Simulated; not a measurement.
# Sr_Li (0) in a 54-atom cell of LiF (Fm-3m), part 2 of 2

How does the lattice of LiF (Fm-3m) respond to Sr_Li at charge 0, and which states lie at the filling edge? The model is a cell of 54 host atoms with 1 Li taken out and 1 Sr put in.

Plane-wave PAW DFT, PBEsol; relaxation and single points of a defect supercell.

So far: Starting point; Geometry, PBEsol.

**3. Single point on the relaxed structure**

Level of this step: plane-wave PAW DFT, PBEsol; single point of a neutral defect supercell on the structure relaxed with PBEsol; PAW set soft_1.

The relaxed structure is kept and the sampling changed to a 2×2×2 shifted mesh. This run also reports how far each state near the gap is spread, and the spin density at the nuclei.

The sampling is now a 2×2×2 shifted mesh.

q0_M1.point/input.yaml

```yaml
crystal:
  checkpoint: "../q0_M1.relax.run"
  host: checkpoint
basis:
  ecutwfc: 420
  xc_grid: 2
hamiltonian:
  xc: pbesol
  pseudopotentials: { kind: paw, paw: { folder: soft_1 }, xc_functional: pbe }
kpoints:
  mp_grid: { grid: [2, 2, 2], shift: [0.5, 0.5, 0.5] }
magnetization:
  spin_polarized: true
  initial_magnetization: 1
  spin_locking: { lock_magnetization: hard }
scf:
  occupations: { method: fermi_dirac, width: 0.01 }
  max_iter: 100
output:
  forces: true
  eigenvalues: true
  charged_corrections:
    epsilon: 2.09
    static_epsilon: 9.46
    defect_position: [0.666667, 0.666667, 0.333333]
  eigenstates: { localisation: true }
  populations: true
  efg: {}
checkpoint:
  read: "../q0_M1.relax.run"
  write: "../q0_M1.point.run"
  compress: false
  write_wavefunctions: false
  write_every: 100000
```

Command:

```bash
dft run input.yaml --threads 4 --pin off --max-ram 7536MiB --backend cpu --events-out ev --progress --plain --runs-dir out
```

Numbers of over 12 decimals in the logs are rounded to 6 here.

What it wrote:

```text
[...]
crystal.checkpoint: the structure is that of <dir>, a `relax` run, at its step 23: its result, under pbesol at a charge of 0 e; 54 atoms read, 0 with a starting moment; crystal.structure_sha256 for this input is
Sr: output.efg is read without spin–orbit coupling, which moves field gradients at and beside such atoms by some per cent and up to a factor of two; PAW files take it under magnetization.noncollinear and magnetization.spin_orbit
[...]
Crystal: 54 atoms, lattice volume = 434.138 Å³
Basis set: ecut = 420 eV, 8441 PW (Γ), exchange–correlation on 120×120×120 points (8 copies of the dense FFT grid, shifted against one another)
Bands: 193, of which v1, the nominal top of the filled ones, is band 139 counted from 1 (138 counted from 0)
Symmetry: 1 space group operations
[...]
k-points: 4 of 8 (time reversal used)
[...]
Stability of the state it starts from, as read at its close in the collinear treatment: not read negative (Ritz values of 1 − χ₀K, real part plus size of imaginary part, from 1.1 to 1.2, by its mixing steps under no symmetry); [...]
Starting moments: Σ|m| = 1 μB on 54 of 54 sites; this step starts from the density that it was given
[...]
iter 1 solved again at ethr=2.91e-6 eV; its pass at ethr=3.10e-3 eV (dr2=8.06e-3 eV) is discarded
[...]
SCF iter   8: F=-30460.919148 eV  HF=-30460.919148 eV  |F-HF|=9.42e-10  |Δ(HF+E_count)|=   9.14e-9  Δρ=4.40e-7 (↑4.40e-7 ↓4.29e-7)  dr2=2.40e-9  dr2_m=2.57e-11  M=1.000 μB ∫|m|=1.022 μB  ethr=1.01e-11  ⟨swp⟩=3.0  Hψ=3583  notcnv=0
SCF 1 converged in 8 iterations: F = -30460.919148 eV  dr2 = 2.40e-9
[...]
SCF converged after 8 iterations
[...]
Magnetization: 1.0000 μB (139.0000 up, 138.0000 down)
Absolute magnetization: 1.0207 μB (∫|ρ↑−ρ↓|, with the PAW one-centre terms)
[...]
Per-site moments (μB) at R_I (Å): [(0.000268249, 0.750248), (0.000337738, 0.793538), (0.000410215, 0.825281), [... 51 left out ...]
Free energy (F): -30460.919148 eV
[...]
Internal energy: -30460.919148 eV  (E = F + TS)
E sigma→0 (E₀):  -30460.919148 eV
Fermi energy:    10.358674 (↑ 10.621210, ↓ 6.317659) eV
[...]
--- Forces (eV/Å), atoms counted from 1 ---
  atom   1  Li    -0.00396991    -0.00381903    -0.00733708
  atom   2  F      0.00130031     0.00114798    -0.00134977
  [... 10 atoms left out ...]
  atom  13  Li     0.02455239    -0.00396393    -0.02652618
  [... 14 atoms left out ...]
  atom  28  F     -0.03034575    -0.02683858    -0.01987877
  [... 3 atoms left out ...]
  atom  32  F      0.01322588    -0.04569742    -0.00235922
  [... 1 atom left out ...]
  atom  34  F      0.05754423    -0.05030568     0.04340113
  [... 2 atoms left out ...]
  atom  37  Li    -0.01135958     0.02623791    -0.02633447
  [... 6 atoms left out ...]
  atom  44  F     -0.05082623     0.01236069    -0.01360844
  [... 1 atom left out ...]
  atom  46  F     -0.05039029     0.05925069     0.04353166
  [... 2 atoms left out ...]
  atom  49  Li     0.01187481     0.01325339     0.00951953
  atom  50  F      0.00765671    -0.00527806     0.04280609
  atom  51  Sr     0.01287975     0.00581541    -0.03587790
  [... 3 atoms left out ...]
  max |Σ_I F_I| component: 1.69e-5 eV/Å
--- PAW observables at the nuclei: V_zz in 10²¹ V/m², potentials from the cell's mean, atoms counted from 1 ---
  [... 24 lines on atoms farther from the defect left out ...]
  atom  13  Li V_zz =    +0.086916   η = 0.0301   by run symmetry: allowed
            electrostatic potential = -167.190122 V   contact ρ = 93.017574 e/Å³   contact ρ_s (e/Å³): all electrons +0.039124, valence +0.038858
  [... 28 lines on atoms farther from the defect left out ...]
  atom  28  F  V_zz =    -2.645426   η = 0.3937   by run symmetry: allowed
[...]
atom  32  F  V_zz =    -1.913670   η = 0.1677   by run symmetry: allowed
[...]
atom  34  F  V_zz =    -2.621461   η = 0.3926   by run symmetry: allowed
[...]
atom  37  Li V_zz =    +0.086914   η = 0.0387   by run symmetry: allowed
[...]
atom  44  F  V_zz =    -1.913089   η = 0.1619   by run symmetry: allowed
[...]
atom  46  F  V_zz =    -2.625013   η = 0.3992   by run symmetry: allowed
[...]
atom  49  Li V_zz =    +0.086520   η = 0.0283   by run symmetry: allowed
[...]
atom  50  F  V_zz =    -1.899510   η = 0.1672   by run symmetry: allowed
[...]
atom  51  Sr V_zz =    +1.921675   η = 0.0760   by run symmetry: allowed
[...]
--- Band table (eV; the first three rows and the last of 8) ---
[...]
[... further k-points left out ...]
--- Löwdin populations: 54 sites ---
  site symbol       q [e]    m [muB]
     0     Li      2.2206     0.0006
     1      F      7.7215     0.0005
  [... 10 atoms left out ...]
    12     Li      2.2383     0.0139
  [... 14 atoms left out ...]
    27      F      7.7285     0.0136
  [... 3 atoms left out ...]
    31      F      7.7231     0.0065
  [... 1 atom left out ...]
    33      F      7.7282     0.0134
  [... 2 atoms left out ...]
    36     Li      2.2384     0.0141
  [... 6 atoms left out ...]
    43      F      7.7231     0.0065
  [... 1 atom left out ...]
    45      F      7.7282     0.0134
  [... 2 atoms left out ...]
    48     Li      2.2376     0.0131
    49      F      7.7232     0.0066
    50     Sr      8.3074     0.1758
  [... 3 atoms left out ...]
  spilling = 0.007411 (of n_electrons = 277.000000)
```

Elapsed: 60 s, on 4 threads of Arm Neoverse V1, shared host; peak memory 2 GiB.

Under PBEsol at a 2×2×2 shifted mesh the largest force component on this structure is 0.07 eV/Å.

From eigenstates.tsv, first k-point; energies on the run's zero. The participation number counts the atoms that a state is spread over, of 54; bands count from 0.

```csv
spin,band,energy (eV),occupation,participation,largest share on,share
down,132,1.590,1.00,11.5,F26,0.20
down,133,1.600,1.00,12.1,F8,0.14
down,134,1.683,1.00,13.2,F28,0.14
down,135,1.770,1.00,9.2,F28,0.21
down,136,1.872,1.00,8.3,F34,0.21
down,137,1.886,1.00,9.9,F28,0.15
down,138,10.723,0.00,33.6,Sr51,0.07
down,139,11.633,0.00,14.7,Sr51,0.22
down,140,11.746,0.00,10.6,Sr51,0.28
down,141,11.812,0.00,5.0,Sr51,0.42
down,142,12.132,0.00,28.3,Sr51,0.14
up,133,1.585,1.00,11.7,F8,0.15
up,134,1.671,1.00,13.1,F28,0.13
up,135,1.722,1.00,10.5,F28,0.18
up,136,1.843,1.00,7.7,F34,0.26
up,137,1.845,1.00,8.2,F46,0.23
up,138,9.859,1.00,11.7,Sr51,0.18
up,139,11.248,0.00,35.6,Sr51,0.10
up,140,11.522,0.00,6.8,Sr51,0.36
up,141,11.589,0.00,5.2,Sr51,0.41
up,142,11.976,0.00,37.5,Li49,0.06
up,143,12.099,0.00,24.9,Sr51,0.15
```

Under PBEsol at the first k-point of a 2×2×2 shifted mesh, the highest filled state is spin up, spread over 12 of 54 atoms, and the lowest empty one, 0.86 eV above it, is spin down, spread over 34 of 54 atoms.

Löwdin populations of the atoms near the centre, and their excess over far atoms of the same element, which can also hold differences between inequivalent host sites (the log counts sites from 0):

```csv
atom,distance from the centre (Å),electrons,excess
Sr51,0.09,8.307,-
F32,2.24,7.723,0.000
F50,2.25,7.723,0.000
F44,2.25,7.723,0.000
F34,2.29,7.728,0.005
F28,2.30,7.728,0.005
F46,2.30,7.728,0.005
Li37,2.92,2.238,0.016
```

The largest moments in the atoms' spheres: Sr51 0.07, F30 0.03, Li47 0.02, Li35 0.02, Li53 0.02, F28 0.02 μB.

Isotropic hyperfine couplings from the contact spin densities (Fermi contact term with core polarisation, no dipolar part), the largest:

```csv
atom,isotope,distance from the centre (Å),contact spin density (e/Å³),A (MHz)
F30,19F,3.70,1.66,1034.0
F28,19F,2.30,0.732,456.5
F46,19F,2.30,0.720,449.1
F34,19F,2.29,0.719,448.5
F50,19F,2.25,0.383,239.0
F32,19F,2.24,0.382,238.3
F44,19F,2.25,0.381,237.6
Sr51,87Sr,0.09,7.76,-223.5
F54,19F,3.46,0.278,173.3
Li47,7Li,3.00,0.277,71.2
```

From the caveats of place-levels on the PBEsol run of this state at a 2×2×2 shifted mesh, each cut to its opening words:

- charge 0 (1 μB): its alignment with the host at atomic sites is doubtful: the cell is too small to show whether the defect's potential has decayed: take a larger one

**4. Results**

| Quantity | Value |
| --- | --- |
| charge | 0 |
| total moment | 1.00 μB, locked in the input |
| energy gained in the first finished relaxation of this state as set up | 5.29 eV, from the randomly displaced start |
| largest displacement from the ideal sites | 0.40 Å |
| neighbours of Sr51 | F 2.25, F 2.25, F 2.26, F 2.30, F 2.30, F 2.30 Å |
| move of Sr51 off its site | 0.09 Å |
| highest filled state at the first k-point | spin up, spread over 12 of 54 atoms |
| lowest empty state at the first k-point | 0.86 eV above it, spin down, spread over 34 of 54 atoms |
| largest contact hyperfine coupling | 1034 MHz (19F, F30) |

What this shows: At charge 0 the cell relaxes by 5.29 eV from its start (a figure that depends in part on that start) in its first finished relaxation; after the last one (PBEsol) atoms stand up to 0.40 Å from the ideal sites; at the first k-point the highest filled state is spread over 12 of 54 atoms and the lowest empty one lies 0.86 eV above it. place-levels (PBEsol) holds charge 0 at 1 μB, and puts (+1/0) at 8.57 eV and (0/−1) at 9.22 eV above the valence top, with a gap of 9.06 eV. The energy fell by 5.290 eV from the randomly displaced start; against the sites as typed, F28 ends farthest off, by 0.40 Å, once the mean shift is taken out. Limits: the images are only 8.5 Å apart; PBEsol makes the gap too small and tends to spread out bound carriers.

[Logs are printed without paths, hosts, clocks, repeated set-up lines and the standing remarks that a program may print on its own settings, such as how far it seeks lower states.]

[Hosts, paths, dates, database ids (printed as entryN), source tags and the programs' standing remarks are cut or masked in the printed files.]

[A defect's name tells the site on which it was built; relaxed atoms can leave that site.]

[For some hosts the program warned that the k-mesh of the response run may be too coarse for force constants and the static dielectric constant; such warnings are not shown here.]
